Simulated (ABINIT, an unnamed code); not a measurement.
# NaHO (Cmcm): bands and cutoff in G0W0 with ABINIT

What does each rung of G0W0 on NaHO (Cmcm) cost, and what does it buy?

Main program and level: ABINIT 10.8.3; LDA and many-body steps on it, plane waves.

## Step 1: The starting structure

The structure is orthorhombic, space group Cmcm (No. 63). The conventional cell has a = 3.369 Å, b = 10.903 Å, c = 3.353 Å, α = 90.00°, β = 90.00°, γ = 90.00°. Na has 5 O at 2.28 to 2.40 Å nearest. Nearest to H lie 1 O at 0.97 Å. Nearest to O lie 1 H at 0.97 Å and 5 Na at 2.28 to 2.40 Å. Farther neighbours and most contacts between anions are not listed.

Structure file:

```cif
data_structure
_symmetry_space_group_name_H-M 'Cmcm'
_symmetry_Int_Tables_number 63
_cell_length_a 3.3686
_cell_length_b 10.9025
_cell_length_c 3.3531
_cell_angle_alpha 90.000
_cell_angle_beta 90.000
_cell_angle_gamma 90.000
_cell_volume 123.15
loop_
_atom_site_label
_atom_site_type_symbol
_atom_site_symmetry_multiplicity
_atom_site_Wyckoff_symbol
_atom_site_fract_x
_atom_site_fract_y
_atom_site_fract_z
_atom_site_occupancy
Na1 Na 4 c 0.50000 0.16069 0.75000 1
H1 H 4 c 0.50000 0.45804 0.75000 1
O1 O 4 c 0.00000 0.13047 0.25000 1
```

The cell and positions are those that the Materials Project relaxed with its own functionals (PBE, PBE+U or r2SCAN), kept fixed.

## Step 2: Empty states on the mesh, 4×4×4 mesh, 207 bands

This step: ABINIT 10.8.3; DFT, LDA, plane waves, norm-conserving pseudopotentials.

The sums over transitions need many empty states on a uniform mesh; this step solves for them.

run.abi

```
acell 3*1.0 Angstrom
rprim 
  1.684293693600 -5.451258420600 0.000000000000
  1.684293693600 5.451258420600 0.000000000000
  0.000000000000 0.000000000000 3.353144600000
ntypat 3
znucl 11 1 8
natom 6
typat 1 1 2 2 3 3
xred 
  0.339311000000 0.660689000000 0.250000000000
  0.660689000000 0.339311000000 0.750000000000
  0.041956340000 0.958043660000 0.250000000000
  0.958043660000 0.041956340000 0.750000000000
  0.869525650000 0.130474350000 0.750000000000
  0.130474350000 0.869525650000 0.250000000000
pp_dirpath "pseudos"
pseudos "Na.upf, H.upf, O.upf"
ecut 38
ngkpt 4 4 4
nshiftk 1
shiftk 0 0 0
kptopt 1
chksymbreak 0
irdden 1
istwfk *1
nband 207
prtvol 0
optdriver 6
gwr_task "HDIAGO"
paral_kgb 0
occopt 1
indata_prefix "in"
outdata_prefix "out"
tmpdata_prefix "tmp"
```

Launch:

```
> OMP_NUM_THREADS=1 mpirun -n 8 abinit run.abi > log
```

The log of the run:

```text
.Version 10.8.3 of ABINIT. v10.8.2 released Aug 2026.

 Symmetries : space group Cm c m (# 63); Bravais oC (1-face-center ortho.)
[... echo of the input left out ...]
== DATASET  1 ==================================================================
-   mpi_nproc: 8, omp_nthreads: 1 (-1 if OMP is not activated)

--- !DatasetInfo
iteration_state: {dtset: 1, }
dimensions: {natom: 6, nkpt: 21, mband: 207, nsppol: 1, nspinor: 1, nspden: 1, mpw: 4672, }
cutoff_energies: {ecut:  38.0, pawecutdg:  -1.0, }
[...]
Direct band gap semiconductor
 Fundamental gap:     2.901 (eV)
   VBM:    -0.368 (eV) at k: [ 0.0000E+00,  0.0000E+00,  0.0000E+00]
   CBM:     2.532 (eV) at k: [ 0.0000E+00,  0.0000E+00,  0.0000E+00]
 Direct gap:         2.901 (eV) at k: [ 0.0000E+00,  0.0000E+00,  0.0000E+00]

== END DATASET(S) ==============================================================
================================================================================

 -outvars: echo values of variables after computation  --------
           etotal      0.0000000000E+00
            nband         207
             nkpt          21
          spgroup          63
 [... the other variables as echoed above ...]

 Calculation completed.
```

The job ended after 85 s (8 MPI ranks of AMD EPYC 9R45, shared host; peak memory 9.8 GiB; 11 min of CPU time).

This step gave:

```
gap                                                           : 2.901 eV
k of the valence top                                          : 0, 0, 0
k of the conduction bottom                                    : 0, 0, 0
least direct gap                                              : 2.901 eV
k points computed                                             : 21
lowest point of the top converged band, above the valence top : 111.7697 eV
```

On this mesh the gap is 2.901 eV.

The density comes from a self-consistent run that is not shown.

## Step 3: Screening, 4×4×4 mesh, 38 bands, screening to 76.2 eV

The RPA dielectric matrix is built and inverted for each q.

This step: RPA screening on LDA, plane waves, norm-conserving pseudopotentials.

run.abi, as its differences from that of step 2:

```diff
@@ -24,10 +24,11 @@
 chksymbreak 0
-irdden 1
 istwfk *1
-nband 207
-prtvol 0
-optdriver 6
-gwr_task "HDIAGO"
-paral_kgb 0
 occopt 1
+irdwfk 1
+optdriver 3
+nband 38
+ecuteps 2.8
+inclvkb 2
+awtr 1
+symchi 1
 indata_prefix "in"
@@ -35 +36,2 @@
 tmpdata_prefix "tmp"
+fftgw 31
```

The log of the run:

```text
.Version 10.8.3 of ABINIT. v10.8.2 released Aug 2026.

 Symmetries : space group Cm c m (# 63); Bravais oC (1-face-center ortho.)
[... echo of the input left out ...]
== DATASET  1 ==================================================================
-   mpi_nproc: 8, omp_nthreads: 1 (-1 if OMP is not activated)

--- !DatasetInfo
iteration_state: {dtset: 1, }
dimensions: {natom: 6, nkpt: 21, mband: 38, nsppol: 1, nspinor: 1, nspden: 1, mpw: 4672, }
cutoff_energies: {ecut:  38.0, pawecutdg:  -1.0, }
electrons: {nelect:   3.20000000E+01, charge:   0.00000000E+00, occopt:   1.00000000E+00, tsmear:   1.00000000E-02, }

 SCREENING: Calculation of the susceptibility and dielectric matrices

 Based on a program developped by R.W. Godby, V. Olevano, G. Onida, and L. Reining.
 Incorporated in ABINIT by V. Olevano, G.-M. Rignanese, and M. Torrent.
.Using double precision arithmetic ; gwpc =  8

[... cell and pseudopotentials left out ...]
--------------------------------------------------------------------------------

 ==== K-mesh for the wavefunctions ====
 Number of points in the irreducible wedge :    21
[... list of points left out ...]
 Together with  8 symmetry operations and time-reversal symmetry
 yields    64 points in the full Brillouin Zone.

 ==== Q-mesh for the screening function ====
 Number of points in the irreducible wedge :    21
[... list of points left out ...]
 Together with  8 symmetry operations and time-reversal symmetry
 yields    64 points in the full Brillouin Zone.

 setmesh: FFT mesh size selected  =    36x   36x   36
          total number of points  =        46656

 vcoul_init : cutoff-mode = AUXILIARY_FUNCTION
 q-points for optical limit:   1
     1)      0.000010    0.000020    0.000030

- screening: taking advantage of time-reversal symmetry
- Maximum band index for partially occupied states nbvw = 16
- Remaining bands to be divided among processors   nbcw = 22
- Number of bands treated by each node ~2

 Number of electrons calculated from density =   32.0000; Expected =   32.0000
 average of density, n =  0.077012
 r_s =    1.4581
 omega_plasma =   26.7691 [eV]

 calculating chi0 at frequencies [eV] :
  1    0.000000E+00    0.000000E+00
  2    0.000000E+00    2.676911E+01

--------------------------------------------------------------------------------
  q-point number  1        q = ( 0.000000, 0.000000, 0.000000) [r.l.u.]
--------------------------------------------------------------------------------
[... chi0 elements left out ...]
 For q-point:  0.000010 0.000020 0.000030
  dielectric constant =   2.4175
  dielectric constant without local fields =   2.5432

  Average fulfillment of the sum rule on Im[epsilon] for q-point    1 :     22.50  [%]
[... wings left out ...]
  q-point number  2        q = ( 0.250000, 0.000000, 0.000000) [r.l.u.]
--------------------------------------------------------------------------------
[... chi0 elements left out ...]
  Average fulfillment of the sum rule on Im[epsilon] for q-point    2 :     29.84  [%]

 [... 19 further q-points ...]
```

Elapsed: 14 s, on 8 MPI ranks; peak memory 3.3 GiB.

Numbers from this step:

```yaml
eps_infinity_with_local_fields_on_this_mesh_along_the_program_s_q_direction: 2.417
the_same_without_local_fields: 2.543
plasma_frequency: 26.77 eV
plane_waves_in_the_screening_matrix: 101
```

Local fields lower ε∞ by 5 %. On a Γ-centred mesh this coarse the value itself is usually too large, while a short band sum pulls it down.

## Step 4: 38 bands, 76.2 eV

The self-energy is evaluated for the states that the input lists, and the levels follow from it, in one-shot runs by the linearised quasiparticle equation.

This step: G0W0 on LDA, plane waves, norm-conserving pseudopotentials.

run.abi, as its differences from that of step 3:

```diff
@@ -27,8 +27,15 @@
 irdwfk 1
-optdriver 3
+optdriver 4
 nband 38
+gwcalctyp 0
+ecutsigx 38
+symsigma 1
+nkptgw 1
+kptgw 
+  0.0000000000 0.0000000000 0.0000000000
+bdgw 
+  15 18
 ecuteps 2.8
-inclvkb 2
-awtr 1
-symchi 1
+irdscr 1
+ppmodel 1
 indata_prefix "in"
```

The log of the run:

```text
.Version 10.8.3 of ABINIT. v10.8.2 released Aug 2026.

 Symmetries : space group Cm c m (# 63); Bravais oC (1-face-center ortho.)
[... echo of the input left out ...]
== DATASET  1 ==================================================================
-   mpi_nproc: 8, omp_nthreads: 1 (-1 if OMP is not activated)

--- !DatasetInfo
iteration_state: {dtset: 1, }
dimensions: {natom: 6, nkpt: 21, mband: 38, nsppol: 1, nspinor: 1, nspden: 1, mpw: 4672, }
cutoff_energies: {ecut:  38.0, pawecutdg:  -1.0, }
electrons: {nelect:   3.20000000E+01, charge:   0.00000000E+00, occopt:   1.00000000E+00, tsmear:   1.00000000E-02, }

 SIGMA: Calculation of the GW corrections

 Based on a program developped by R.W. Godby, V. Olevano, G. Onida, and L. Reining.
 Incorporated in ABINIT by V. Olevano, G.-M. Rignanese, and M. Torrent.
.Using double precision arithmetic ; gwpc =  8

[... cell and pseudopotentials left out ...]
--------------------------------------------------------------------------------

 ==== K-mesh for the wavefunctions ====
 Number of points in the irreducible wedge :    21
[... list of points left out ...]
 Together with  8 symmetry operations and time-reversal symmetry
 yields    64 points in the full Brillouin Zone.

 ==== Q-mesh for screening function ====
 Number of points in the irreducible wedge :    21
[... list of points left out ...]
 Together with  8 symmetry operations and time-reversal symmetry
 yields    64 points in the full Brillouin Zone.

 vcoul_init : cutoff-mode = AUXILIARY_FUNCTION
 q-points for optical limit:   1
     1)      0.000010    0.000020    0.000030
 setmesh: FFT mesh size selected  =    36x   36x   36
          total number of points  =        46656

 Number of electrons calculated from density =   32.0000; Expected =   32.0000
 average of density, n =  0.077012
 r_s =    1.4581
 omega_plasma =   26.7691 [eV]

 === KS Band Gaps ===
  >>>> For spin  1
   Minimum direct gap =   2.9007 [eV], located at k-point      :   0.0000  0.0000  0.0000
   Fundamental gap    =   2.9007 [eV], Top of valence bands at :   0.0000  0.0000  0.0000
                                       Bottom of conduction at :   0.0000  0.0000  0.0000
 SIGMA fundamental parameters:
 PLASMON POLE MODEL  1
 number of plane-waves for SigmaX                 4649
 number of plane-waves for SigmaC and W            101
 number of plane-waves for wavefunctions          4649
 number of bands                                    38
 number of independent spin polarizations            1
 number of spinorial components                      1
 number of k-points in IBZ                          21
 number of q-points in IBZ                          21
 number of symmetry operations                       8
 number of k-points in BZ                           64
 number of q-points in BZ                           64
 number of frequencies for dSigma/dE                 9
 frequency step for dSigma/dE [eV]                0.25
 number of omega for Sigma on real axis              0
 max omega for Sigma on real axis  [eV]           0.00
 zcut for avoiding poles [eV]                     0.10

 EPSILON^-1 parameters (SCR file):
 dimension of the eps^-1 matrix on file            101
 dimension of the eps^-1 matrix used               101
 number of plane-waves for wavefunctions          4649
 number of bands                                    38
 number of q-points in IBZ                          21
 number of frequencies                               2
 number of real frequencies                          1
 number of imag frequencies                          1

 matrix elements of self-energy operator (all in [eV])

 Perturbative Calculation

--- !SelfEnergy_ee
iteration_state: {dtset: 1, }
kpoint     : [   0.000,    0.000,    0.000, ]
spin       : 1
KS_gap     :    2.901
QP_gap     :    5.942
Delta_QP_KS:    3.042
data: !SigmaeeData |
     Band     E0 <VxcDFT>   SigX SigC(E0)      Z dSigC/dE  Sig(E)    E-E0       E
       15  -0.572 -18.965 -25.232   4.518   0.790  -0.265 -20.347  -1.382  -1.954
       16  -0.368 -19.236 -25.341   4.522   0.790  -0.266 -20.486  -1.250  -1.619
       17   2.532 -10.210  -5.699  -2.439   0.865  -0.157  -8.419   1.791   4.323
       18   8.191  -9.728  -4.407  -2.687   0.865  -0.156  -7.449   2.279  10.471

== END DATASET(S) ==============================================================
================================================================================

 -outvars: echo values of variables after computation  --------
           etotal      0.0000000000E+00
            nband          38
             nkpt          21
          spgroup          63
 [... the other variables as echoed above ...]

 Calculation completed.
```

Wall time 2.4 s (8 MPI ranks); peak memory 0.2 GiB.

This step gave:

```yaml
g0w0_gap_on_the_points_computed: 5.942 eV
starting_gap_on_the_mesh: 2.901 eV
k_of_the_valence_top: 0, 0, 0
k_of_the_conduction_bottom: 0, 0, 0
z_at_the_valence_top: 0.79
z_at_the_conduction_bottom: 0.865
least_direct_g0w0_gap_on_the_computed_points: 5.942 eV
```

The gap on the mesh goes from 2.90 eV to 5.94 eV, a correction of +3.04 eV.

## Step 5: Screening, 4×4×4 mesh, 90 bands, screening to 141.5 eV

This step: RPA screening on LDA, plane waves, norm-conserving pseudopotentials.

run.abi, as its differences from that of step 4:

```diff
@@ -27,15 +27,8 @@
 irdwfk 1
-optdriver 4
-nband 38
-gwcalctyp 0
-ecutsigx 38
-symsigma 1
-nkptgw 1
-kptgw 
-  0.0000000000 0.0000000000 0.0000000000
-bdgw 
-  15 18
-ecuteps 2.8
-irdscr 1
-ppmodel 1
+optdriver 3
+nband 90
+ecuteps 5.2
+inclvkb 2
+awtr 1
+symchi 1
 indata_prefix "in"
```

The log of the run:

```text
.Version 10.8.3 of ABINIT. v10.8.2 released Aug 2026.

 Symmetries : space group Cm c m (# 63); Bravais oC (1-face-center ortho.)
[... echo of the input left out ...]
== DATASET  1 ==================================================================
-   mpi_nproc: 8, omp_nthreads: 1 (-1 if OMP is not activated)

--- !DatasetInfo
iteration_state: {dtset: 1, }
dimensions: {natom: 6, nkpt: 21, mband: 90, nsppol: 1, nspinor: 1, nspden: 1, mpw: 4672, }
cutoff_energies: {ecut:  38.0, pawecutdg:  -1.0, }
electrons: {nelect:   3.20000000E+01, charge:   0.00000000E+00, occopt:   1.00000000E+00, tsmear:   1.00000000E-02, }

 SCREENING: Calculation of the susceptibility and dielectric matrices

 Based on a program developped by R.W. Godby, V. Olevano, G. Onida, and L. Reining.
 Incorporated in ABINIT by V. Olevano, G.-M. Rignanese, and M. Torrent.
.Using double precision arithmetic ; gwpc =  8

[... cell and pseudopotentials left out ...]
--------------------------------------------------------------------------------

 ==== K-mesh for the wavefunctions ====
 Number of points in the irreducible wedge :    21
[... list of points left out ...]
 Together with  8 symmetry operations and time-reversal symmetry
 yields    64 points in the full Brillouin Zone.

 ==== Q-mesh for the screening function ====
 Number of points in the irreducible wedge :    21
[... list of points left out ...]
 Together with  8 symmetry operations and time-reversal symmetry
 yields    64 points in the full Brillouin Zone.

 setmesh: FFT mesh size selected  =    36x   36x   36
          total number of points  =        46656

 vcoul_init : cutoff-mode = AUXILIARY_FUNCTION
 q-points for optical limit:   1
     1)      0.000010    0.000020    0.000030

- screening: taking advantage of time-reversal symmetry
- Maximum band index for partially occupied states nbvw = 16
- Remaining bands to be divided among processors   nbcw = 74
- Number of bands treated by each node ~9

 Number of electrons calculated from density =   32.0000; Expected =   32.0000
 average of density, n =  0.077012
 r_s =    1.4581
 omega_plasma =   26.7691 [eV]

 calculating chi0 at frequencies [eV] :
  1    0.000000E+00    0.000000E+00
  2    0.000000E+00    2.676911E+01

--------------------------------------------------------------------------------
  q-point number  1        q = ( 0.000000, 0.000000, 0.000000) [r.l.u.]
--------------------------------------------------------------------------------
[... chi0 elements left out ...]
 For q-point:  0.000010 0.000020 0.000030
  dielectric constant =   2.4495
  dielectric constant without local fields =   2.6193

  Average fulfillment of the sum rule on Im[epsilon] for q-point    1 :     47.31  [%]
[... wings left out ...]
  q-point number  2        q = ( 0.250000, 0.000000, 0.000000) [r.l.u.]
--------------------------------------------------------------------------------
[... chi0 elements left out ...]
  Average fulfillment of the sum rule on Im[epsilon] for q-point    2 :     55.35  [%]

 [... 19 further q-points ...]
```

Run time: 44 s. Hardware: 8 MPI ranks; peak memory 4.1 GiB.

This step gave:

| Quantity | Value |
| --- | --- |
| ε∞ with local fields, on this mesh, along the program's q direction | 2.450 |
| the same without local fields | 2.619 |
| plasma frequency | 26.77 eV |
| plane waves in the screening matrix | 243 |

(Continued in part 2 of 2.)

[Paths, hosts, dates, memory and timing lines, banners, echoed tables and standing remarks are left out of the program output.]

[Logs are printed without paths, hosts, clocks, repeated set-up lines and the standing remarks that a program may print on its own settings, such as how far it seeks lower states.]

[Runs of the session that timed out or met a known fault of the program may be left out.]

[Hosts, paths, dates, database ids (printed as entryN), source tags and the programs' standing remarks are cut or masked in the printed files.]

[G0W0 gaps are taken among the corrected bands and points alone; a level outside them can change the order at an edge.]

[Where the unnamed code stands beside ABINIT at settings called matched, ABINIT's density can come from a denser mesh and the files from another edition; pairs whose starting gaps differed by over 0.03 eV were left out, so agreement reads better than it is.]
